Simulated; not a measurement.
# Ge_Ca (−1) in a 54-atom cell of CaO (Fm-3m)

How does the lattice of CaO (Fm-3m) respond to Ge_Ca at charge −1, and which states lie at the filling edge? The model is a cell of 54 host atoms with 1 Ca taken out and 1 Ge put in.

Calculated with an electronic-structure code; plane-wave PAW DFT, r2SCAN; relaxation and single points of a defect supercell at fixed charge in a uniform background.

## 1. The starting structure

The cell holds 54 atoms: 26 Ca, 27 O and 1 Ge. Its edges and angles: a = 10.173 Å, b = 10.173 Å, c = 10.173 Å, α = 60.0°, β = 60.0°, γ = 60.0°. It derives from CaO (space group Fm-3m). Nearest the centre at fractional (0.667, 0.667, 0.333): Ge51 at 0.00 Å, O28 at 2.40 Å, O44 at 2.40 Å, O32 at 2.40 Å, O34 at 2.40 Å, O46 at 2.40 Å, O50 at 2.40 Å, Ca21 at 3.39 Å. The cell carries charge −1.

Coordinates:

```xyz
54
Lattice="0.0000 7.1931 7.1931 7.1931 0.0000 7.1931 7.1931 7.1931 0.0000" Properties=species:S:1:pos:R:3 pbc="T T T"
Ca    0.0000    0.0000    0.0000
O     2.3977    2.3977    2.3977
Ca    2.3977    2.3977    0.0000
O     4.7954    4.7954    2.3977
Ca    4.7954    4.7954    0.0000
O     7.1931    7.1931    2.3977
Ca    2.3977    0.0000    2.3977
O     4.7954    2.3977    4.7954
Ca    4.7954    2.3977    2.3977
O     7.1931    4.7954    4.7954
Ca    7.1931    4.7954    2.3977
O     9.5908    7.1931    4.7954
Ca    4.7954    0.0000    4.7954
O     7.1931    2.3977    7.1931
Ca    7.1931    2.3977    4.7954
O     9.5908    4.7954    7.1931
Ca    9.5908    4.7954    4.7954
O    11.9885    7.1931    7.1931
Ca    0.0000    2.3977    2.3977
O     2.3977    4.7954    4.7954
Ca    2.3977    4.7954    2.3977
O     4.7954    7.1931    4.7954
Ca    4.7954    7.1931    2.3977
O     7.1931    9.5908    4.7954
Ca    2.3977    2.3977    4.7954
O     4.7954    4.7954    7.1931
Ca    4.7954    4.7954    4.7954
O     7.1931    7.1931    7.1931
Ca    7.1931    7.1931    4.7954
O     9.5908    9.5908    7.1931
Ca    4.7954    2.3977    7.1931
O     7.1931    4.7954    9.5908
Ca    7.1931    4.7954    7.1931
O     9.5908    7.1931    9.5908
Ca    9.5908    7.1931    7.1931
O    11.9885    9.5908    9.5908
Ca    0.0000    4.7954    4.7954
O     2.3977    7.1931    7.1931
Ca    2.3977    7.1931    4.7954
O     4.7954    9.5908    7.1931
Ca    4.7954    9.5908    4.7954
O     7.1931   11.9885    7.1931
Ca    2.3977    4.7954    7.1931
O     4.7954    7.1931    9.5908
Ca    4.7954    7.1931    7.1931
O     7.1931    9.5908    9.5908
Ca    7.1931    9.5908    7.1931
O     9.5908   11.9885    9.5908
Ca    4.7954    4.7954    9.5908
O     7.1931    7.1931   11.9885
Ge    7.1931    7.1931    9.5908
O     9.5908    9.5908   11.9885
Ca    9.5908    9.5908    9.5908
O    11.9885   11.9885   11.9885
```

The host's dielectric constants go in as inputs: 3.85 for the electrons alone, 16.67 with the ions, computed on the host (DFPT, PBEsol, on the r2SCAN cell), and a cell off the functional's own equilibrium shifts the ionic part.

The cell's shortest repeat is 10.2 Å.

The total moment is held at 1 μB.

## 2. Geometry, r2SCAN

Each atom starts 0.05 Å or so off its site in a random direction: a symmetric start keeps its symmetry, and would miss off-centre moves and Jahn–Teller distortions. Forces are taken at one point at (¼, ¼, ¼). The cell holds 1 electron more than the neutral one, with a uniform background that keeps it neutral on the whole. The electron count is odd, so at least one spin is unpaired; this run locks the moment at 1 μB.

Contents of qm1_M1.relax/input.yaml:

```yaml
crystal:
  lattice:
    - [0.0, 2.39769239, 2.39769239]
    - [2.39769239, 0.0, 2.39769239]
    - [2.39769239, 2.39769239, 0.0]
  atoms:
    - { symbol: Ca, position: [0.0, 0.0, 0.0] }
    - { symbol: O, position: [0.5, 0.5, 0.5] }
  supercell: [3, 3, 3]
  defects: [{ substitution: { at: 50, symbol: Ge } }]
total_charge: -1
basis:
  ecutwfc: 500
  xc_grid: 2
hamiltonian:
  xc: r2scan
  pseudopotentials: { kind: paw, paw: { folder: soft_1 } }
kpoints:
  mp_grid: { grid: [1, 1, 1], shift: [0.25, 0.25, 0.25] }
magnetization:
  spin_polarized: true
  initial_magnetization: 1
  spin_locking: { lock_magnetization: hard }
scf:
  occupations: { method: fixed }
  max_iter: 80
output:
  forces: true
  charged_corrections: { epsilon: 3.85, static_epsilon: 16.67 }
relax:
  f_tol: 0.02
  max_steps: 80
  random_displacement: { amplitude: 0.05, seed: 3187 }
checkpoint:
  write: "../qm1_M1.relax.run"
  compress: false
  write_wavefunctions: true
  write_every: 100000
```

Launch:

```sh
> dft run input.yaml --threads 4 --pin off --max-ram 15073MiB --backend cpu --events-out ev --progress --plain --runs-dir out
```

Numbers of over 12 decimals in the logs are rounded to 6 here.

What it wrote:

```text
[... repeated set-up lines and file paths are left out, and long positions are rounded to six places ...]
Warning: This run holds its total moment fixed (magnetization.spin_locking.lock_magnetization: hard) and mixes its density by anderson or broyden (scf.mixing.algorithm, typed or taken by auto). [...]
Engine: dft, aarch64-unknown-linux-gnu
Pseudopotentials: kind: paw
Pseudopotential: Ca, paw, valence charge 10, recommended cutoff 500 eV (meta_gga), soft_1/Ca.paw
Pseudopotential: O, paw, valence charge 6, recommended cutoff 500 eV (meta_gga), soft_1/O.paw
Pseudopotential: Ge, paw, valence charge 14, recommended cutoff 500 eV (meta_gga), soft_1/Ge.paw
Functional definition: r2SCAN
  parameter k0 = 0.174
  parameter k1 = 0.065
  parameter a1 = 4.9479
  exchange = r2scan_x(k0 = k0, k1 = k1, a1 = a1)
  correlation = r2scan_c
Crystal: 54 atoms, lattice volume = 744.345 Å³
Basis set: ecut = 500 eV, 18883 PW (Γ), exchange–correlation on 150×150×150 points (8 copies of the dense FFT grid, shifted against one another)
Bands: 273, of which v1, the nominal top of the filled ones, is band 219 counted from 1 (218 counted from 0)
Symmetry: 1 space group operations
k-points: 1
Non-local potential: Ca, projectors of the file, l = 0: 3, l = 1: 2, l = 2: 2
Non-local potential: O, projectors of the file, l = 0: 2, l = 1: 2, l = 2: 1
Non-local potential: Ge, projectors of the file, l = 0: 2, l = 1: 2, l = 2: 3, l = 3: 1
PAW form: soft (Blöchl's): semilocal exchange-correlation on the pseudo side does not see the compensation charge
PAW frozen core: Ca, regenerated for the run's functional (the file was generated under x = pbe(κ = 0.804, μ = 0.219515), c = pbe(β = 0.066725))
PAW frozen core: O, regenerated for the run's functional (the file was generated under x = pbe(κ = 0.804, μ = 0.219515), c = pbe(β = 0.066725))
PAW frozen core: Ge, regenerated for the run's functional (the file was generated under x = pbe(κ = 0.804, μ = 0.219515), c = pbe(β = 0.066725))
PAW one-centre angular grid: Ca, 302 points (default); XC on 160 Gauss nodes
PAW one-centre angular grid: O, 302 points (default); XC on 160 Gauss nodes
PAW one-centre angular grid: Ge, 590 points (default); XC on 160 Gauss nodes
Initial density: superposition of atomic densities (chi_scale 0.1, normalization cell, long waves kept (reshape's long-wave potential 0.30 eV rms))
Starting moments: Σ|m| = 1 μB on 54 of 54 sites
Initial wavefunctions: pseudopotential atomic-orbital guess
Functional: x = r2scan, c = r2scan; τ floored in thin density (d = 2e-4 eV/Å³)
SCF iter   1: F=—  HF=-67113.412653 eV  |F-HF|=—  |Δ(HF+E_count)|=         —  Δρ=4.62e-2 (↑4.62e-2 ↓4.59e-2)  dr2=7.52e1  dr2_τ=3.51e-1  dr2_m=1.20e-2  M=1.000 μB ∫|m|=1.028 μB  β_m=1.20  ethr=3.10e-3  ⟨swp⟩=9.0  Hψ=2010  notcnv=0  defer=108
preconditioner: auto → Resta (q_TF=auto, 2.497 Å⁻¹)  ε∞=3.2  [insulator: Δε(μ)=0.030 eV  Ē_g=18.203 eV  n_scr=180 (ndim 8)  ℏωp=26.7 eV  f_vac=0.000  ε∞_Penn≈3.2]
spin=Collinear: Resta preconditioning applied to the charge; magnetization (m = ρ↑ − ρ↓) channel mixes plain (no charge-response kernel on spin).
SCF iter   2: F=—  HF=-67104.045860 eV  |F-HF|=—  |Δ(HF+E_count)|=    9.37e0  Δρ=1.90e-2 (↑1.90e-2 ↓1.88e-2)  dr2=1.50e1  dr2_τ=2.48e-1  dr2_m=6.06e-3  M=1.000 μB ∫|m|=1.046 μB  β_m=1.20  ethr=3.10e-3  ⟨swp⟩=7.0  Hψ=2482  notcnv=0  defer=102  κ⁻¹=1.0e0(r=1)
SCF iter   3: F=—  HF=-67102.735219 eV  |F-HF|=—  |Δ(HF+E_count)|=    1.31e0  Δρ=1.18e-2 (↑1.17e-2 ↓1.18e-2)  dr2=5.83e0  dr2_τ=5.14e-2  dr2_m=1.09e-3  M=1.000 μB ∫|m|=1.094 μB  β_m=1.20  ethr=3.10e-3  ⟨swp⟩=2.5  Hψ=853  notcnv=0  defer=102  κ⁻¹=4.2e-2(r=2)
SCF iter   4: F=—  HF=-67103.378781 eV  |F-HF|=—  |Δ(HF+E_count)|=   6.44e-1  Δρ=5.03e-3 (↑5.03e-3 ↓5.00e-3)  dr2=6.91e-1  dr2_τ=9.86e-3  dr2_m=8.79e-4  M=1.000 μB ∫|m|=1.133 μB  β_m=1.20  ethr=1.33e-3  ⟨swp⟩=4.5  Hψ=1108  notcnv=0  defer=104  κ⁻¹=8.1e-3(r=3)
SCF iter   5: F=—  HF=-67103.545183 eV  |F-HF|=—  |Δ(HF+E_count)|=   1.66e-1  Δρ=3.00e-3 (↑3.00e-3 ↓3.00e-3)  dr2=1.89e-1  dr2_τ=3.95e-3  dr2_m=2.29e-4  M=1.000 μB ∫|m|=1.130 μB  β_m=1.20  ethr=1.58e-4  ⟨swp⟩=4.0  Hψ=759  notcnv=0  defer=104  κ⁻¹=1.3e-3(r=4)
SCF iter   6: F=—  HF=-67103.590549 eV  |F-HF|=—  |Δ(HF+E_count)|=   4.54e-2  Δρ=1.25e-3 (↑1.20e-3 ↓1.25e-3)  dr2=3.13e-2  dr2_τ=5.99e-4  dr2_m=1.89e-4  M=1.000 μB ∫|m|=1.130 μB  β_m=1.20  ethr=4.32e-5  ⟨swp⟩=3.5  Hψ=623  notcnv=0  defer=105  κ⁻¹=2.9e-4(r=5)
SCF iter   7: F=—  HF=-67103.601434 eV  |F-HF|=—  |Δ(HF+E_count)|=   1.09e-2  Δρ=3.35e-4 (↑3.35e-4 ↓3.21e-4)  dr2=2.26e-3  dr2_τ=5.12e-5  dr2_m=8.20e-5  M=1.000 μB ∫|m|=1.127 μB  β_m=1.20  ethr=7.16e-6  ⟨swp⟩=4.0  Hψ=625  notcnv=0  defer=105  κ⁻¹=6.4e-5(r=6)
SCF iter   8: F=—  HF=-67103.604211 eV  |F-HF|=—  |Δ(HF+E_count)|=   2.78e-3  Δρ=2.16e-4 (↑2.05e-4 ↓2.16e-4)  dr2=6.82e-4  dr2_τ=2.59e-5  dr2_m=6.99e-6  M=1.000 μB ∫|m|=1.125 μB  β_m=1.20  ethr=5.16e-7  ⟨swp⟩=3.0  Hψ=717  notcnv=0  defer=105  κ⁻¹=1.1e-5(r=7)
SCF iter   9: F=—  HF=-67103.604779 eV  |F-HF|=—  |Δ(HF+E_count)|=   5.69e-4  Δρ=9.84e-5 (↑9.81e-5 ↓9.84e-5)  dr2=1.16e-4  dr2_τ=6.01e-6  dr2_m=5.89e-7  M=1.000 μB ∫|m|=1.124 μB  β_m=1.20  ethr=1.56e-7  ⟨swp⟩=2.5  Hψ=889  notcnv=0  defer=105  κ⁻¹=1.1e-6(r=8)
SCF iter  10: F=—  HF=-67103.604890 eV  |F-HF|=—  |Δ(HF+E_count)|=   1.10e-4  Δρ=4.65e-5 (↑4.46e-5 ↓4.65e-5)  dr2=2.60e-5  dr2_τ=1.08e-6  dr2_m=2.81e-7  M=1.000 μB ∫|m|=1.123 μB  β_m=1.20  ethr=2.66e-8  ⟨swp⟩=2.5  Hψ=834  notcnv=0  defer=105  κ⁻¹=2.7e-6(r=8)
SCF iter  11: F=-67103.604920 eV  HF=-67103.604919 eV  |F-HF|=1.57e-6  |Δ(HF+E_count)|=   2.88e-5  Δρ=1.50e-5 (↑1.46e-5 ↓1.50e-5)  dr2=3.21e-6  dr2_τ=7.67e-8  dr2_m=4.20e-8  M=1.000 μB ∫|m|=1.123 μB  ethr=2.29e-9  ⟨swp⟩=5.5  Hψ=1433  notcnv=0
SCF 1 converged in 11 iterations: F = -67103.604920 eV  dr2 = 3.21e-6
  greatest PAW one-centre occupation: 0.998 electrons in one spin orbital (limit 2), on the Ge atom at site 50 (counted from 0), in its partial waves of l = 2
relax step   1: F+E_penalty+E_count = -67103.60492021 eV  Δ(F+E_penalty+E_count) = +0.000e0 eV  max|allowed force component| = 6.696e-1 eV/Å  Δτ_max = 0.0000 Å  (11 SCF iters, dr2 threshold 1.00e-5 eV, accepted)
[... the SCF cycles and remarks between the steps are left out from here to the last step ...]
relax step   2: F+E_penalty+E_count = -67103.27577043 eV  Δ(F+E_penalty+E_count) = +3.291e-1 eV  max|allowed force component| = 8.908e-1 eV/Å  Δτ_max = 0.1714 Å  (9 SCF iters, dr2 threshold 2.80e-5 eV, rejected (line search))
relax step   3: F+E_penalty+E_count = -67104.12574193 eV  Δ(F+E_penalty+E_count) = -5.208e-1 eV  max|allowed force component| = 7.964e-2 eV/Å  Δτ_max = 0.0660 Å  (13 SCF iters, accepted)
relax step   4: F+E_penalty+E_count = -67104.13185135 eV  Δ(F+E_penalty+E_count) = -6.109e-3 eV  max|allowed force component| = 2.410e-2 eV/Å  Δτ_max = 0.0108 Å  (10 SCF iters, accepted)
SCF iter   1: F=—  HF=-67104.130319 eV  |F-HF|=—  |Δ(HF+E_count)|=         —  Δρ=1.32e-4 (↑1.32e-4 ↓1.18e-4)  dr2=4.18e-4  dr2_τ=9.65e-4  dr2_m=5.18e-6  M=1.000 μB ∫|m|=1.114 μB  β_m=1.20  ethr=1.08e-6  ⟨swp⟩=5.0  Hψ=978  notcnv=0  defer=104
SCF iter   2: F=—  HF=-67104.131080 eV  |F-HF|=—  |Δ(HF+E_count)|=   7.61e-4  Δρ=7.88e-5 (↑7.88e-5 ↓7.30e-5)  dr2=1.69e-4  dr2_τ=2.74e-6  dr2_m=4.82e-7  M=1.000 μB ∫|m|=1.114 μB  β_m=1.20  ethr=9.57e-8  ⟨swp⟩=2.0  Hψ=1021  notcnv=0  defer=104  κ⁻¹=1.0e0(r=1)
SCF iter   3: F=—  HF=-67104.131057 eV  |F-HF|=—  |Δ(HF+E_count)|=   2.27e-5  Δρ=4.75e-5 (↑4.75e-5 ↓4.71e-5)  dr2=6.56e-5  dr2_τ=8.73e-7  dr2_m=9.59e-9  M=1.000 μB ∫|m|=1.114 μB  β_m=1.20  ethr=3.87e-8  ⟨swp⟩=2.5  Hψ=829  notcnv=0  defer=92  κ⁻¹=2.7e-2(r=2)
SCF iter   4: F=—  HF=-67104.132500 eV  |F-HF|=—  |Δ(HF+E_count)|=   1.44e-3  Δρ=1.86e-5 (↑1.53e-5 ↓1.86e-5)  dr2=7.43e-6  dr2_τ=1.39e-7  dr2_m=7.29e-8  M=1.000 μB ∫|m|=1.114 μB  β_m=1.20  ethr=1.50e-8  ⟨swp⟩=2.0  Hψ=822  notcnv=0  defer=92  κ⁻¹=2.4e-3(r=3)
SCF iter   5: F=—  HF=-67104.132501 eV  |F-HF|=—  |Δ(HF+E_count)|=   1.60e-6  Δρ=7.12e-6 (↑7.12e-6 ↓7.04e-6)  dr2=1.29e-6  dr2_τ=2.42e-8  dr2_m=3.18e-9  M=1.000 μB ∫|m|=1.114 μB  β_m=1.20  ethr=1.70e-9  ⟨swp⟩=2.0  Hψ=618  notcnv=0  defer=92  κ⁻¹=3.8e-4(r=4)
SCF iter   6: F=—  HF=-67104.132501 eV  |F-HF|=—  |Δ(HF+E_count)|=   1.05e-7  Δρ=2.64e-6 (↑2.64e-6 ↓2.60e-6)  dr2=1.80e-7  dr2_τ=3.10e-9  dr2_m=3.66e-9  M=1.000 μB ∫|m|=1.114 μB  β_m=1.20  ethr=2.95e-10  ⟨swp⟩=2.0  Hψ=826  notcnv=0  defer=92  κ⁻¹=8.1e-5(r=5)
SCF iter   7: F=—  HF=-67104.132501 eV  |F-HF|=—  |Δ(HF+E_count)|=   6.75e-8  Δρ=1.61e-6 (↑1.60e-6 ↓1.61e-6)  dr2=3.49e-8  dr2_τ=1.06e-9  dr2_m=1.33e-9  M=1.000 μB ∫|m|=1.114 μB  β_m=1.20  ethr=2.29e-11  ⟨swp⟩=3.0  Hψ=1428  notcnv=0  κ⁻¹=2.0e-5(r=6)
SCF iter   8: F=-67104.132501 eV  HF=-67104.132501 eV  |F-HF|=2.87e-9  |Δ(HF+E_count)|=   1.58e-8  Δρ=1.02e-6 (↑1.00e-6 ↓1.02e-6)  dr2=1.22e-8  dr2_τ=4.63e-10  dr2_m=1.32e-10  M=1.000 μB ∫|m|=1.114 μB  ethr=7.98e-12  ⟨swp⟩=3.0  Hψ=1156  notcnv=0
SCF 5 converged in 8 iterations: F = -67104.132501 eV  dr2 = 1.22e-8
relax step   5: F+E_penalty+E_count = -67104.13250143 eV  Δ(F+E_penalty+E_count) = -6.501e-4 eV  max|allowed force component| = 1.515e-2 eV/Å  Δτ_max = 0.0025 Å  (8 SCF iters, accepted)
NSCF: frozen V_eff on 1 k-points
the band table was solved once a step of the walk had ended and its energy, with any forces and stress, was formed, with the checks that follow a solve (2497 applications of the Hamiltonian). They found nothing against the state; [...]
iter 1 solved again at ethr=2.81e-12 eV; its pass at ethr=3.10e-3 eV (dr2=1.23e-8 eV) is discarded
SCF iter   1: F=—  HF=-67104.132501 eV  |F-HF|=—  |Δ(HF+E_count)|=         —  Δρ=1.02e-6 (↑1.00e-6 ↓1.02e-6)  dr2=1.22e-8  dr2_τ=4.66e-10  dr2_m=1.34e-10  M=1.000 μB ∫|m|=1.114 μB  β_m=1.20  ethr=2.81e-12  ⟨swp⟩=3.0  Hψ=1962  notcnv=0
SCF iter   2: F=-67104.132501 eV  HF=-67104.132501 eV  |F-HF|=2.98e-9  |Δ(HF+E_count)|=   1.08e-9  Δρ=7.38e-7 (↑7.38e-7 ↓7.22e-7)  dr2=6.98e-9  dr2_τ=2.52e-10  dr2_m=1.20e-11  M=1.000 μB ∫|m|=1.114 μB  ethr=2.80e-12  ⟨swp⟩=2.0  Hψ=965  notcnv=0
SCF 6 converged in 2 iterations: F = -67104.132501 eV  dr2 = 6.98e-9
NSCF: frozen V_eff on 1 k-points
the band table was solved once a step of the walk had ended and its energy, with any forces and stress, was formed, with the checks that follow a solve (1761 applications of the Hamiltonian). They found nothing against the state; [...]
SCF converged after 2 iterations
Stability not checked: this state was not tested for a lower state beside it, because the mixer in use, unlike msr1, does not test its closes by its own steps (another_mixer; see scf.mixing.algorithm and scf.lower_state_search)
Magnetization: 1.0000 μB (219.0000 up, 218.0000 down)
Absolute magnetization: 1.1170 μB (∫|ρ↑−ρ↓|, with the PAW one-centre terms)
Spin contamination: 0.0003 ħ² per cell (⟨S²⟩ above its minimum at these occupations)
Per-site moments (μB) at R_I (Å): [(0.014606, 0.981697), (-0.00121054, 0.989194), (0.016043, 0.989194), [... 51 left out ...]
Free energy (F): -67104.132501 eV
Harris-Foulkes:  -67104.132501 eV  (|F-HF|=2.98e-9)
Internal energy: -67104.132501 eV  (E = F + TS)
E sigma→0 (E₀):  -67104.132501 eV
Fermi energy:    12.074314 (↑ 12.074314, ↓ 8.468304) eV
--- Per-component energies (eV) ---
  E_band       = -3068.561518
  E_kinetic    = 11372.181594
  E_local      = -25446.157797  (includes V_loc(G=0)·N_el)
  E_nonlocal   = 3937.926318
  E_hartree    = 8751.573834
  E_xc         = -5350.842695
  E_vxc        = -7595.389683  (∫ρ·V_xc dr)
  E_paw        = -29111.818634  (= ΣΔE_a)
  E_vpaw       = -3306.535435  (= ΣTr[D̂ρ^β])
  E_aug_tail   = 0.007206  (compensation charges beyond the density's cutoff)
  E_vtau       = 466.258505  (kinetic-family band-sum trace: ∫τ·v_τ [+ j·A + Jᵃ·Aᵃ] dr)
  E_ewald      = -31249.316853
  E_core_change = -7.685475  (= ΣΔE_core)
  E_smearing   = -0.000000  (= −TS)
  E_closure    = -0.000000  (closes the sum)
  E_deformation_potential = -19.165943  (in the stress; not in F)
  Σ components = -67104.132501   (vs F -67104.132501, Δ=0.00e0)
--- Forces (eV/Å), atoms counted from 1 ---
  atom   1  Ca    -0.00062221     0.00039600    -0.00838336
  atom   2  O     -0.00339134    -0.00413002    -0.00309968
  [... 25 atoms left out ...]
  atom  28  O      0.00295866    -0.00136184     0.00259421
  [... 3 atoms left out ...]
  atom  32  O      0.00016484     0.00414408    -0.00110069
  atom  33  Ca     0.00563600    -0.00114526    -0.00250722
  atom  34  O     -0.00083276    -0.00516632     0.00114731
  atom  35  Ca     0.00014705     0.00087756     0.00006001
  [... 8 atoms left out ...]
  atom  44  O     -0.00476962     0.00199246     0.00826783
  atom  45  Ca     0.00079168     0.00227852    -0.00369810
  atom  46  O     -0.00021027     0.01469564    -0.00116620
  [... 3 atoms left out ...]
  atom  50  O      0.00030903    -0.00286723    -0.00915227
  atom  51  Ge     0.00004841    -0.00351172     0.00023875
  [... 3 atoms left out ...]
  max |Σ_I F_I| component: 7.92e-2 eV/Å
--- Charged-cell corrections in eV (Makov–Payne, q = -1.000 e, ε = 16.670) ---
  F (periodic)     = -67104.132501  (uncorrected; the corrections below are reported, never added to it)
  E_corr1          = +0.137647  (monopole, q²α_M/2εL)
  F Makov-Payne    = -67103.994854  (F + E_corr1; no measured alignment; for a localised charge, not one spread in a band: unchecked)
  no potential alignment in this run, which stands beside a crystal: run the host's input off dft write-host-input, and read the two finished runs by dft place-levels (neither reads a slab, a wire or a sheet, whose cell leaves a vacuum)
--- Band table (eV) ---
  k-point 0 ↑: bands = ["-31.5966", "-31.5545", "-31.5376", "-31.5347", [... 265 left out ...] "15.8633", "15.8635", "15.8748", "15.8957"]
  k-point 0 ↓: bands = ["-31.5755", "-31.5338", "-31.5165", "-31.5150", [... 265 left out ...] "15.8932", "15.8935", "15.9039", "15.9402"]
--- Relaxed structure (5 steps of the walk, 4 accepted, 0 SCFs on fresh bases) ---
  F+E_penalty+E_count = -67104.13250143 eV   max|allowed force component| = 1.515e-2 eV/Å
  atoms:
    - { symbol: Ca, position: [0.000576, 0.000550, -0.001052] }
    - { symbol: O, position: [0.165841, 0.165746, 0.167668] }
    [... 25 atoms left out ...]
    - { symbol: O, position: [0.497168, 0.497164, 0.503290] }
    [... 3 atoms left out ...]
    - { symbol: O, position: [0.497568, 0.835656, 0.164904] }
    - { symbol: Ca, position: [0.334159, 0.665959, 0.333441] }
    - { symbol: O, position: [0.496567, 0.834955, 0.502441] }
    - { symbol: Ca, position: [0.333633, 0.666113, 0.666080] }
    [... 8 atoms left out ...]
    - { symbol: O, position: [0.835612, 0.497305, 0.164770] }
    - { symbol: Ca, position: [0.666056, 0.334148, 0.333470] }
    - { symbol: O, position: [0.835091, 0.496549, 0.502495] }
    [... 3 atoms left out ...]
    - { symbol: O, position: [0.835162, 0.835109, 0.163794] }
    - { symbol: Ge, position: [0.665840, 0.666785, 0.333140] }
    [... 3 atoms left out ...]
```

Run time: 3.4 min. Hardware: 4 threads of Arm Neoverse V2, shared host; peak memory 3.2 GiB; 13 min of CPU time.

Step by step:

```tsv
step	energy less that of the first step (eV)	largest force component (eV/Å)
1	0.0000	0.6696
2	0.3292	0.8908
3	-0.5208	0.0796
4	-0.5269	0.0241
5	-0.5276	0.0152
```

Relaxation step 2 was tried and not accepted.

The atoms that moved most (Å, from the sites as typed, ahead of the random displacement, the mean shift of all atoms taken out):

```tsv
atom	dx	dy	dz	length
O28	0.005	0.005	-0.034	0.034
O50	-0.006	-0.006	0.033	0.034
O46	-0.005	0.032	-0.005	0.033
O34	0.031	-0.005	-0.006	0.032
O44	-0.031	0.005	0.004	0.032
O32	0.006	-0.028	0.006	0.030
Ca11	-0.002	0.015	-0.003	0.016
Ca1	-0.002	-0.002	0.015	0.015
```

The largest force component ends at 0.0151 eV/Å, within the tolerance of 0.02 eV/Å. The energy fell by 0.53 eV, counted from the randomly displaced start.

Neighbours of Ge51 at the end:

```tsv
atom	distance (Å)
O32	2.421
O34	2.427
O50	2.429
O44	2.430
O28	2.433
O46	2.436
Ca49	3.376
Ca39	3.376
Ca33	3.377
Ca21	3.378
Ca37	3.379
Ca45	3.381
Ca15	3.381
Ca53	3.382
Ca13	3.383
Ca35	3.383
```

[end of part 1 of 2]

[Logs are printed without paths, hosts, clocks, repeated set-up lines and the standing remarks that a program may print on its own settings, such as how far it seeks lower states.]

[Hosts, paths, dates, database ids (printed as entryN), source tags and the programs' standing remarks are cut or masked in the printed files.]

[A defect's name tells the site on which it was built; relaxed atoms can leave that site.]

[For some hosts the program warned that the k-mesh of the response run may be too coarse for force constants and the static dielectric constant; such warnings are not shown here.]
